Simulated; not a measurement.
**O_i (6-fold void) (−1) in a 96-atom cell of TiO2 (Pbcn)**

How does the lattice of TiO2 (Pbcn) respond to O_i (6-fold void) at charge −1, and which states lie at the filling edge? The model is a cell of 96 host atoms with 1 O put in.

Program: an electronic-structure code. Level of theory: plane-wave PAW DFT, r2SCAN and PBEsol; relaxation and single points of a defect supercell at fixed charge in a uniform background. Results are calculated unless marked as measured.

### 1. Set-up

The cell holds 97 atoms: 32 Ti and 65 O. Cell: a = 9.092 Å, b = 11.028 Å, c = 9.789 Å, α = 90.0°, β = 90.0°, γ = 90.0°. It derives from TiO2 (space group Pbcn). Nearest the centre at fractional (0.000, 0.309, 0.375): O97 at 0.00 Å, O57 at 1.97 Å, O12 at 1.97 Å, O55 at 1.97 Å, O6 at 1.97 Å, O65 at 2.04 Å, O8 at 2.04 Å, Ti1 at 2.30 Å. The cell carries charge −1.

The host's dielectric constants go in as inputs: (8.12, 6.56, 7.66) for the electrons alone, (96.87, 32.60, 88.34) with the ions, computed on the host (DFPT, PBEsol, on the r2SCAN cell), and a cell off the functional's own equilibrium shifts the ionic part.

The cell's shortest repeat is 9.1 Å.

The total moment is held at 1 μB.

### 2. Relaxation, r2SCAN

Each atom starts 0.05 Å or so off its site in a random direction: a symmetric start keeps its symmetry, and would miss off-centre moves and Jahn–Teller distortions. Forces are taken at one point at (¼, ¼, ¼). The cell holds 1 electron more than the neutral one, with a uniform background that keeps it neutral on the whole. The electron count is odd, so at least one spin is unpaired; this run locks the moment at 1 μB.

The input, qm1_M1.relax/input.yaml:

```yaml
crystal:
  lattice:
    - [9.09218302, 0.0, 0.0]
    - [0.0, 11.02768453, 0.0]
    - [0.0, 0.0, 9.78927108]
  atoms:
    - { symbol: Ti, position: [0.25, 0.33790859, 0.375] }
    - { symbol: Ti, position: [0.0, 0.41209141, 0.125] }
    - { symbol: Ti, position: [0.25, 0.16209141, 0.125] }
    - { symbol: Ti, position: [0.0, 0.08790859, 0.375] }
    - { symbol: O, position: [0.36443559, 0.30908112, 0.04041709] }
    - { symbol: O, position: [0.11443559, 0.44091888, 0.45958291] }
    - { symbol: O, position: [0.38556441, 0.44091888, 0.29041709] }
    - { symbol: O, position: [0.13556441, 0.30908112, 0.20958291] }
    - { symbol: O, position: [0.36443559, 0.19091888, 0.29041709] }
    - { symbol: O, position: [0.11443559, 0.05908112, 0.20958291] }
[... 1 atom line left out ...]
    - { symbol: O, position: [0.13556441, 0.19091888, 0.45958291] }
[... 1 atom line left out ...]
    - { symbol: Ti, position: [0.0, 0.41209141, 0.625] }
    - { symbol: Ti, position: [0.25, 0.16209141, 0.625] }
[... 1 atom line left out ...]
    - { symbol: O, position: [0.36443559, 0.30908112, 0.54041709] }
    - { symbol: O, position: [0.11443559, 0.44091888, 0.95958291] }
[... 1 atom line left out ...]
    - { symbol: O, position: [0.13556441, 0.30908112, 0.70958291] }
[... 1 atom line left out ...]
    - { symbol: O, position: [0.11443559, 0.05908112, 0.70958291] }
    - { symbol: O, position: [0.38556441, 0.05908112, 0.54041709] }
    - { symbol: O, position: [0.13556441, 0.19091888, 0.95958291] }
[... 3 atom lines left out ...]
    - { symbol: Ti, position: [0.0, 0.58790859, 0.375] }
[... 1 atom line left out ...]
    - { symbol: O, position: [0.11443559, 0.94091888, 0.45958291] }
[... 3 atom lines left out ...]
    - { symbol: O, position: [0.11443559, 0.55908112, 0.20958291] }
[... 1 atom line left out ...]
    - { symbol: O, position: [0.13556441, 0.69091888, 0.45958291] }
[... 9 atom lines left out ...]
    - { symbol: O, position: [0.11443559, 0.55908112, 0.70958291] }
[... 2 atom lines left out ...]
    - { symbol: Ti, position: [0.75, 0.33790859, 0.375] }
[... 1 atom line left out ...]
    - { symbol: Ti, position: [0.75, 0.16209141, 0.125] }
[... 1 atom line left out ...]
    - { symbol: O, position: [0.86443559, 0.30908112, 0.04041709] }
    - { symbol: O, position: [0.61443559, 0.44091888, 0.45958291] }
    - { symbol: O, position: [0.88556441, 0.44091888, 0.29041709] }
    - { symbol: O, position: [0.63556441, 0.30908112, 0.20958291] }
    - { symbol: O, position: [0.86443559, 0.19091888, 0.29041709] }
    - { symbol: O, position: [0.61443559, 0.05908112, 0.20958291] }
    - { symbol: O, position: [0.88556441, 0.05908112, 0.04041709] }
    - { symbol: O, position: [0.63556441, 0.19091888, 0.45958291] }
[... 2 atom lines left out ...]
    - { symbol: Ti, position: [0.75, 0.16209141, 0.625] }
[... 1 atom line left out ...]
    - { symbol: O, position: [0.86443559, 0.30908112, 0.54041709] }
[... 1 atom line left out ...]
    - { symbol: O, position: [0.88556441, 0.44091888, 0.79041709] }
    - { symbol: O, position: [0.63556441, 0.30908112, 0.70958291] }
    - { symbol: O, position: [0.86443559, 0.19091888, 0.79041709] }
[... 1 atom line left out ...]
    - { symbol: O, position: [0.88556441, 0.05908112, 0.54041709] }
[... 7 atom lines left out ...]
    - { symbol: O, position: [0.88556441, 0.94091888, 0.29041709] }
[... 1 atom line left out ...]
    - { symbol: O, position: [0.86443559, 0.69091888, 0.29041709] }
[... 1 atom line left out ...]
    - { symbol: O, position: [0.88556441, 0.55908112, 0.04041709] }
[... 11 atom lines left out ...]
    - { symbol: O, position: [0.88556441, 0.55908112, 0.54041709] }
[... 1 atom line left out ...]
    - { symbol: O, position: [0.0, 0.308589, 0.375] }
  host:
    repeats: [2, 2, 2]
    atoms:
      - { symbol: Ti, position: [0.5, 0.67581718, 0.75] }
      - { symbol: Ti, position: [0.0, 0.82418282, 0.25] }
      # ... 10 more atoms of the perfect host
total_charge: -1
basis:
  ecutwfc: 500
  xc_grid: 2
hamiltonian:
  xc: r2scan
  pseudopotentials: { kind: paw, paw: { folder: soft_1 } }
kpoints:
  mp_grid: { grid: [1, 1, 1], shift: [0.25, 0.25, 0.25] }
magnetization:
  spin_polarized: true
  initial_magnetization: 1
  spin_locking: { lock_magnetization: hard }
scf:
  occupations: { method: fixed }
  max_iter: 60
output:
  forces: true
  charged_corrections:
    epsilon: [8.12, 6.56, 7.66]
    static_epsilon: [96.87, 32.6, 88.34]
    defect_position: [0.0, 0.308589, 0.375]
relax:
  f_tol: 0.02
  max_steps: 80
  random_displacement: { amplitude: 0.05, seed: 3313 }
checkpoint:
  write: "../qm1_M1.relax.run"
  compress: false
  write_wavefunctions: true
  write_every: 100000
```

Started as:

```bash
$ dft run input.yaml --threads 32 --pin off --max-ram 56524MiB --backend cuda --events-out ev --progress --plain --runs-dir out --max-vram 78GiB
```

Numbers of over 12 decimals in the logs are rounded to 6 here.

The program printed:

```text
[... repeated set-up lines and file paths are left out, and long positions are rounded to six places ...]
Warning: This run holds its total moment fixed (magnetization.spin_locking.lock_magnetization: hard) and mixes its density by anderson or broyden (scf.mixing.algorithm, typed or taken by auto). [...]
Engine: dft, aarch64-unknown-linux-gnu
Pseudopotentials: kind: paw
Pseudopotential: Ti, paw, valence charge 12, recommended cutoff 500 eV (meta_gga), soft_1/Ti.paw
Pseudopotential: O, paw, valence charge 6, recommended cutoff 500 eV (meta_gga), soft_1/O.paw
Functional definition: r2SCAN
  parameter k0 = 0.174
  parameter k1 = 0.065
  parameter a1 = 4.9479
  exchange = r2scan_x(k0 = k0, k1 = k1, a1 = a1)
  correlation = r2scan_c
[...]
Crystal: 97 atoms, lattice volume = 981.528 Å³
Basis set: ecut = 500 eV, 24899 PW (Γ), exchange–correlation on 144×162×144 points (8 copies of the dense FFT grid, shifted against one another)
Bands: 485, of which v1, the nominal top of the filled ones, is band 388 counted from 1 (387 counted from 0)
Symmetry: 1 space group operations
k-points: 1
Non-local potential: Ti, projectors of the file, l = 0: 3, l = 1: 2, l = 2: 3, l = 3: 1
Non-local potential: O, projectors of the file, l = 0: 2, l = 1: 2, l = 2: 1
PAW form: soft (Blöchl's): semilocal exchange-correlation on the pseudo side does not see the compensation charge
PAW frozen core: Ti, regenerated for the run's functional (the file was generated under x = pbe(κ = 0.804, μ = 0.219515), c = pbe(β = 0.066725))
PAW frozen core: O, regenerated for the run's functional (the file was generated under x = pbe(κ = 0.804, μ = 0.219515), c = pbe(β = 0.066725))
PAW one-centre angular grid: Ti, 590 points (default); XC on 160 Gauss nodes
PAW one-centre angular grid: O, 302 points (default); XC on 160 Gauss nodes
Initial density: superposition of atomic densities (chi_scale 0.1, normalization cell, long waves kept (reshape's long-wave potential 0.28 eV rms))
Starting moments: Σ|m| = 1 μB on 97 of 97 sites
Initial wavefunctions: pseudopotential atomic-orbital guess
[...]
Functional: x = r2scan, c = r2scan; τ floored in thin density (d = 2e-4 eV/Å³)
SCF iter   1: F=—  HF=-117228.545411 eV  |F-HF|=—  |Δ(HF+E_count)|=         —  Δρ=5.19e-2 (↑5.11e-2 ↓5.19e-2)  dr2=1.89e2  dr2_τ=3.22e0  dr2_m=3.84e-2  M=1.000 μB ∫|m|=1.027 μB  β_m=1.20  ethr=3.10e-3  ⟨swp⟩=3.0  Hψ=2646  notcnv=0  defer=166
preconditioner: auto → Resta (q_TF=auto, 2.623 Å⁻¹)  ε∞=7.2  [insulator: Δε(μ)=0.015 eV  Ē_g=10.873 eV  n_scr=286 (ndim 8)  ℏωp=27.0 eV  f_vac=0.000  ε∞_Penn≈7.2]
spin=Collinear: Resta preconditioning applied to the charge; magnetization (m = ρ↑ − ρ↓) channel mixes plain (no charge-response kernel on spin).
SCF iter   2: F=—  HF=-117227.861431 eV  |F-HF|=—  |Δ(HF+E_count)|=   6.84e-1  Δρ=3.77e-2 (↑3.77e-2 ↓3.17e-2)  dr2=4.54e1  dr2_τ=1.51e0  dr2_m=3.83e-1  M=1.000 μB ∫|m|=1.155 μB  β_m=1.20  ethr=3.10e-3  ⟨swp⟩=3.5  Hψ=1984  notcnv=0  defer=176  κ⁻¹=1.0e0(r=1)
[...]
SCF iter  19: F=-117227.897364 eV  HF=-117227.897365 eV  |F-HF|=6.00e-7  |Δ(HF+E_count)|=   2.07e-6  Δρ=8.39e-6 (↑5.42e-6 ↓8.39e-6)  dr2=1.61e-6  dr2_τ=1.19e-8  dr2_m=6.34e-8  M=1.000 μB ∫|m|=2.590 μB  ethr=1.29e-9  ⟨swp⟩=2.0  Hψ=2498  notcnv=0
SCF 1 converged in 19 iterations: F = -117227.897364 eV  dr2 = 1.61e-6
  greatest PAW one-centre occupation: 1.000 electrons in one spin orbital (limit 2), on the Ti atom at site 50 (counted from 0), in its partial waves of l = 0
relax step   1: F+E_penalty+E_count = -117227.89736447 eV  Δ(F+E_penalty+E_count) = +0.000e0 eV  max|allowed force component| = 3.955e0 eV/Å  Δτ_max = 0.0000 Å  (19 SCF iters, dr2 threshold 1.00e-5 eV, accepted)
[... the SCF cycles and remarks between the steps are left out from here to the last step ...]
relax step   3: F+E_penalty+E_count = -117233.28554195 eV  Δ(F+E_penalty+E_count) = -1.372e0 eV  max|allowed force component| = 6.810e-1 eV/Å  Δτ_max = 0.1949 Å  (8 SCF iters, dr2 threshold 1.00e-4 eV, accepted)
relax step   5: F+E_penalty+E_count = -117233.79284758 eV  Δ(F+E_penalty+E_count) = -9.564e-2 eV  max|allowed force component| = 3.361e-1 eV/Å  Δτ_max = 0.1415 Å  (9 SCF iters, dr2 threshold 1.21e-5 eV, accepted)
relax step   7: F+E_penalty+E_count = -117233.88610261 eV  Δ(F+E_penalty+E_count) = -6.172e-2 eV  max|allowed force component| = 6.470e-1 eV/Å  Δτ_max = 0.2000 Å  (8 SCF iters, dr2 threshold 5.54e-5 eV, accepted)
relax step   9: F+E_penalty+E_count = -117233.90925786 eV  Δ(F+E_penalty+E_count) = +2.394e-3 eV  max|allowed force component| = 2.387e-1 eV/Å  Δτ_max = 0.2000 Å  (11 SCF iters, dr2 threshold 2.07e-6 eV, rejected (line search))
relax step  11: F+E_penalty+E_count = -117233.94231675 eV  Δ(F+E_penalty+E_count) = -7.709e-3 eV  max|allowed force component| = 8.985e-2 eV/Å  Δτ_max = 0.1000 Å  (12 SCF iters, accepted)
relax step  13: F+E_penalty+E_count = -117233.96062082 eV  Δ(F+E_penalty+E_count) = -8.767e-3 eV  max|allowed force component| = 4.703e-1 eV/Å  Δτ_max = 0.1904 Å  (8 SCF iters, dr2 threshold 2.35e-5 eV, accepted)
relax step  15: F+E_penalty+E_count = -117234.10608449 eV  Δ(F+E_penalty+E_count) = -2.740e-2 eV  max|allowed force component| = 3.531e-1 eV/Å  Δτ_max = 0.0404 Å  (6 SCF iters, dr2 threshold 4.63e-5 eV, accepted)
relax step  17: F+E_penalty+E_count = -117234.13736928 eV  Δ(F+E_penalty+E_count) = -3.128e-2 eV  max|allowed force component| = 1.906e-1 eV/Å  Δτ_max = 0.0730 Å  (12 SCF iters, accepted)
relax step  19: F+E_penalty+E_count = -117234.14194045 eV  Δ(F+E_penalty+E_count) = -1.518e-3 eV  max|allowed force component| = 3.312e-2 eV/Å  Δτ_max = 0.0161 Å  (10 SCF iters, accepted)
[...]
relax step  21: F+E_penalty+E_count = -117234.14233994 eV  Δ(F+E_penalty+E_count) = -1.077e-4 eV  max|allowed force component| = 1.593e-2 eV/Å  Δτ_max = 0.0050 Å  (8 SCF iters, accepted)
[...]
- { symbol: Ti, position: [0.002330, 0.584525, 0.880316] }
    - { symbol: O, position: [0.365580, 0.809396, 0.540924] }
    - { symbol: O, position: [0.113858, 0.941360, 0.960556] }
    - { symbol: O, position: [0.384933, 0.939887, 0.789753] }
    - { symbol: O, position: [0.135747, 0.810546, 0.709449] }
    - { symbol: O, position: [0.364895, 0.691585, 0.790747] }
    - { symbol: O, position: [0.116780, 0.558751, 0.710850] }
    - { symbol: O, position: [0.387691, 0.560033, 0.540874] }
    - { symbol: O, position: [0.135828, 0.690703, 0.960409] }
    - { symbol: Ti, position: [0.765734, 0.324927, 0.369578] }
    - { symbol: Ti, position: [0.502787, 0.413010, 0.125530] }
    - { symbol: Ti, position: [0.736985, 0.157992, 0.113105] }
    - { symbol: Ti, position: [0.500395, 0.087856, 0.378448] }
    - { symbol: O, position: [0.862360, 0.306087, 0.041383] }
    - { symbol: O, position: [0.619345, 0.441826, 0.459923] }
    - { symbol: O, position: [0.870964, 0.463102, 0.289033] }
    - { symbol: O, position: [0.638807, 0.309258, 0.207610] }
    - { symbol: O, position: [0.807334, 0.151439, 0.303711] }
    - { symbol: O, position: [0.599321, 0.057067, 0.202101] }
    - { symbol: O, position: [0.883431, 0.058724, 0.041312] }
    - { symbol: O, position: [0.625191, 0.195132, 0.470577] }
    - { symbol: Ti, position: [0.753213, 0.340890, 0.875120] }
    - { symbol: Ti, position: [0.509554, 0.413881, 0.619109] }
    - { symbol: Ti, position: [0.747916, 0.162458, 0.629278] }
    - { symbol: Ti, position: [0.491842, 0.084679, 0.872638] }
    - { symbol: O, position: [0.864457, 0.309035, 0.543718] }
    - { symbol: O, position: [0.617369, 0.442628, 0.960389] }
    - { symbol: O, position: [0.886674, 0.441515, 0.789761] }
    - { symbol: O, position: [0.637871, 0.310228, 0.712424] }
    - { symbol: O, position: [0.864443, 0.191387, 0.793569] }
    - { symbol: O, position: [0.614203, 0.057529, 0.710856] }
    - { symbol: O, position: [0.888233, 0.063256, 0.543172] }
    - { symbol: O, position: [0.630104, 0.190091, 0.955201] }
    - { symbol: Ti, position: [0.752355, 0.838189, 0.375430] }
    - { symbol: Ti, position: [0.498840, 0.910371, 0.127286] }
    - { symbol: Ti, position: [0.751278, 0.661442, 0.123802] }
    - { symbol: Ti, position: [0.505690, 0.586788, 0.376846] }
    - { symbol: O, position: [0.865749, 0.809590, 0.041212] }
    - { symbol: O, position: [0.615564, 0.942939, 0.459223] }
    - { symbol: O, position: [0.889585, 0.939605, 0.292222] }
    - { symbol: O, position: [0.635647, 0.809776, 0.210663] }
    - { symbol: O, position: [0.866494, 0.698587, 0.289726] }
    - { symbol: O, position: [0.613756, 0.562168, 0.207957] }
    - { symbol: O, position: [0.885795, 0.557032, 0.041463] }
    - { symbol: O, position: [0.638751, 0.692394, 0.460644] }
    - { symbol: Ti, position: [0.750754, 0.838666, 0.875845] }
    - { symbol: Ti, position: [0.501028, 0.911559, 0.624496] }
    - { symbol: Ti, position: [0.754047, 0.663415, 0.628117] }
    - { symbol: Ti, position: [0.499036, 0.587073, 0.874075] }
    - { symbol: O, position: [0.865833, 0.811322, 0.541819] }
    - { symbol: O, position: [0.613909, 0.939390, 0.960530] }
    - { symbol: O, position: [0.885940, 0.941641, 0.790818] }
    - { symbol: O, position: [0.636938, 0.809257, 0.710165] }
    - { symbol: O, position: [0.866119, 0.690298, 0.792754] }
    - { symbol: O, position: [0.616668, 0.560143, 0.710557] }
    - { symbol: O, position: [0.889123, 0.561574, 0.542693] }
    - { symbol: O, position: [0.636510, 0.690827, 0.960610] }
    - { symbol: O, position: [-0.041586, 0.269450, 0.293420] }
```

Elapsed: 30 s, on 1 × NVIDIA GB200 with 32 threads of Arm Neoverse V2, shared host; peak memory 2.9 GiB.

Step by step:

```tsv
step	energy less that of the first step (eV)	largest force component (eV/Å)
1	0.0000	3.9551
2	-4.0160	2.3253
3	-5.3882	0.6810
4	-5.7998	0.3749
5	-5.8955	0.3361
6	-5.9270	0.2813
7	-5.9887	0.6470
8	-6.0143	0.1715
9	-6.0119	0.2387
10	-6.0372	0.0627
11	-6.0450	0.0898
12	-6.0545	0.1532
13	-6.0633	0.4703
14	-6.1813	0.3181
15	-6.2087	0.3531
16	-6.1612	0.7211
17	-6.2400	0.1906
18	-6.2431	0.0547
19	-6.2446	0.0331
20	-6.2449	0.0224
21	-6.2450	0.0159
```

Relaxation steps 9, 16 were tried and not accepted.

The atoms that moved most (Å, from the sites as typed, ahead of the random displacement, the mean shift of all atoms taken out):

```tsv
atom	dx	dy	dz	length
O97	-0.376	-0.432	-0.796	0.980
O57	-0.517	-0.435	0.133	0.689
O8	0.302	0.142	-0.114	0.353
O55	-0.131	0.245	-0.011	0.278
Ti49	0.145	-0.143	-0.051	0.210
Ti2	-0.038	-0.091	0.153	0.182
Ti51	-0.116	-0.045	-0.114	0.169
O58	-0.135	-0.022	-0.071	0.154
```

The largest force component ends at 0.0159 eV/Å, within the tolerance of 0.02 eV/Å. The energy fell by 6.24 eV, counted from the randomly displaced start.

Neighbours of O97 at the end:

```tsv
atom	distance (Å)
O57	1.895
Ti49	2.000
Ti4	2.068
Ti2	2.134
O8	2.205
O55	2.279
O12	2.510
O65	2.631
O53	2.648
```

(Part 1 of 2 ends here.)

[Logs are printed without paths, hosts, clocks, repeated set-up lines and the standing remarks that a program may print on its own settings, such as how far it seeks lower states.]

[Hosts, paths, dates, database ids (printed as entryN), source tags and the programs' standing remarks are cut or masked in the printed files.]

[A defect's name tells the site on which it was built; relaxed atoms can leave that site.]

[For some hosts the program warned that the k-mesh of the response run may be too coarse for force constants and the static dielectric constant; such warnings are not shown here.]
